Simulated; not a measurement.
## The valence band of NaClO4 as photoemission sees it

Wanted: projected DOS of NaClO4, weighted into photoemission and X-ray emission spectra, at several levels of theory.

Calculated with an electronic-structure code; DFT, PBEsol, plane-wave PAW, default files, scalar-relativistic, in the first sound run; inputs show where later runs differ.

## Step 1: Starting point

Symmetry: I-42m, No. 121, tetragonal system. Conventional cell: a = 4.925 Å, b = 4.925 Å, c = 6.306 Å, α = 90.00°, β = 90.00°, γ = 90.00°. Nearest to Cl lie 4 O at 1.44 Å. Nearest to Na lie 8 O at 2.46 to 2.59 Å. Nearest to O lie 1 Cl at 1.44 Å and 2 Na at 2.46 to 2.59 Å. Farther neighbours and most contacts between anions are not listed.

Structure file:

```cif
data_structure
_symmetry_space_group_name_H-M 'I-42m'
_symmetry_Int_Tables_number 121
_cell_length_a 4.9254
_cell_length_b 4.9254
_cell_length_c 6.3060
_cell_angle_alpha 90.000
_cell_angle_beta 90.000
_cell_angle_gamma 90.000
_cell_volume 152.98
loop_
_atom_site_label
_atom_site_type_symbol
_atom_site_symmetry_multiplicity
_atom_site_Wyckoff_symbol
_atom_site_fract_x
_atom_site_fract_y
_atom_site_fract_z
_atom_site_occupancy
Cl1 Cl 2 a 0.00000 0.00000 0.00000 1
Na1 Na 2 b 0.00000 0.00000 0.50000 1
O1 O 8 i 0.33168 0.33168 0.36618 1
```

## Step 2: The base run

The base run gives the projected DOS, from which the spectra are built. The DOS is taken on a denser mesh than the density.

File input.yaml:

```yaml
crystal:
  lattice:
    - [-2.4627043181, 2.4627043181, 3.1530216]
    - [2.4627043181, -2.4627043181, 3.1530216]
    - [2.4627043181, 2.4627043181, -3.1530216]
  atoms:
    - { symbol: Cl, position: [0.0, 0.0, 0.0] }
    - { symbol: Na, position: [0.5, 0.5, 0.0] }
    - { symbol: O, position: [0.69785418, 0.69785418, 0.66335737] }
    - { symbol: O, position: [0.30214582, 0.96550319, 0.0] }
    - { symbol: O, position: [0.96550319, 0.30214582, 0.0] }
    - { symbol: O, position: [0.03449681, 0.03449681, 0.33664263] }
kpoints:
  mp_grid: { grid: [8, 8, 8] }
  band_path:
    path:
      - [[0.0, 0.0, 0.0], [0.0, 0.0, 0.5], [0.25, 0.25, 0.25], [0.0, 0.5, 0.0], [0.0, 0.0, 0.0], [0.5, 0.5, -0.5], [0.402514, 0.597486, -0.402514]]
      - [[-0.402514, 0.402514, 0.402514], [0.0, 0.0, 0.0]]
      - [[0.0, 0.0, 0.5], [-0.305029, 0.305029, 0.5]]
      - [[0.5, 0.5, -0.305029], [0.5, 0.5, -0.5]]
    npoints: 10
scf:
  occupations: { method: fermi_dirac, width: 0.02 }
  n_extra_bands: 16
hamiltonian:
  xc: pbesol
  pseudopotentials: { kind: paw }
output:
  forces: true
  stress: true
  dos:
    projected: true
    de: 0.05
    e_range: [-30, 12]
    nscf_kmesh: { grid: [12, 12, 12] }
  fatbands: true
```

Started as:

```sh
$ dft run input.yaml --threads 2 --pin off --max-ram 4096MiB --backend cpu --events-out ev --progress --plain --runs-dir out
```

Planned after this: with r²SCAN; with LDA; A coarser DOS mesh; another try; other settings. Settings of the main run: cutoff 420 eV, 8×8×8 k-mesh, Fermi-Dirac occupations, smearing width 0.02 eV, photon energies (21.2, 150, 1486.7, 8047.8) eV, gaussian fwhm 0.45 eV, lorentzian fwhm at zero 0.1 eV, lorentzian slope 0.03 eV per eV, sample temperature 300 K, light unpolarised, analyser angle 60 deg from the beam (unpolarised) or the polarisation (linear), emission gaussian fwhm 0.3 eV, DOS k mesh 12×12×12, DOS method tetrahedron, paw.

**Question.** What will these runs give for the results at each level?

NaClO4 is an insulator or semiconductor at the base level (gap 5.79 eV), and its valence spectrum changes with photon energy as the shells' cross sections do. At 1486.7 eV the valence spectrum has its highest listed peaks within 13 eV at 7.2 eV (O 2s) and 9.6 eV (O 2s), and the deeper O 2s line at 20.0 eV is higher still. The shell named is the one with most of the intensity, cross sections included, not always the one with most states there.

```
least gap on the mesh and the path                           : 5.79 eV
strongest listed peak within 13 eV of the zero, at 1486.7 eV : 7.2 eV binding, mostly O 2s
PBEsol (34 s on 2 threads)                                   : gap 5.79 eV, highest Al Kα peak within 13 eV at 7.2 eV (O 2s)
r²SCAN (56 s on 2 threads)                                   : gap 6.60 eV, highest Al Kα peak within 13 eV at 7.4 eV (O 2s)
LDA (34 s on 2 threads)                                      : gap 5.60 eV, highest Al Kα peak within 13 eV at 7.2 eV (O 2s)
coarse-dos (8.8 s on 2 threads)                              : gap 5.79 eV on a coarse mesh, an upper bound, highest Al Kα peak within 13 eV at 7.2 eV (O 2s)
other settings (22 s on 2 threads)                           : gap 5.79 eV, highest Al Kα peak within 13 eV at 7.2 eV (O 2s)
```

In the main run, from 1486.7 eV towards hard X-rays the Cl 3s share grows by 15 points, as its cross section falls more slowly with photon energy than those of the shells it gains on. With r²SCAN, the gap on the path moves from 5.79 to 6.60 eV. With LDA, the gap on the path moves from 5.79 to 5.60 eV. With coarser mesh for the DOS, the gap stays within 0.02 eV. At 150 eV the area is led by Na 2p (38 %), at 8047.8 eV by O 2s (62 %), since cross sections fall faster with photon energy for shells of higher angular momentum. Kohn–Sham levels aren't quasiparticle energies, so peak positions are approximate. Each run has its own recipe for the spectra (widths, photon energies, in some runs the light), so peak heights and places can differ between runs for that reason too. The structure comes from a computed Materials Project entry, not from a measurement. Semilocal Kohn–Sham gaps are too small as a rule.

Measured cost of this study's runs, whether or not they are used above (NaClO4, 6 atoms), all on 2 threads of Arm Neoverse V2, shared host:

| run | level | k-mesh | cutoff | dense mesh | wall time |
| --- | --- | --- | --- | --- | --- |
| SCF, bands and DOS | PBEsol | 8×8×8 | 420 eV | 12×12×12 | 34 s |
| SCF, bands and DOS | r2SCAN | 8×8×8 | 500 eV | 12×12×12 | 56 s |
| SCF, bands and DOS | LDA | 8×8×8 | 420 eV | 12×12×12 | 34 s |
| SCF and DOS | PBEsol | 8×8×8 | 420 eV | 4×4×4 | 8.8 s |
| SCF and DOS (altered settings) | PBEsol | 1×1×1 | 420 eV | 12×12×12 | 16 s |
| SCF and DOS (altered settings) | PBEsol | 8×8×8 | 420 eV | 12×12×12 | 22 s |

[Logs are printed without paths, hosts, clocks, repeated set-up lines and the standing remarks that a program may print on its own settings, such as how far it seeks lower states.]

[Hosts, paths, dates, database ids (printed as entryN), source tags and the programs' standing remarks are cut or masked in the printed files.]

[Maps of the electrostatic potential energy from the program leave out the sawtooth potential of an applied field or a dipole correction, so their vacuum need not be flat; work functions include it.]

[Peak lists hold at most the 14 tallest peaks of each spectrum; further lines can be left out.]
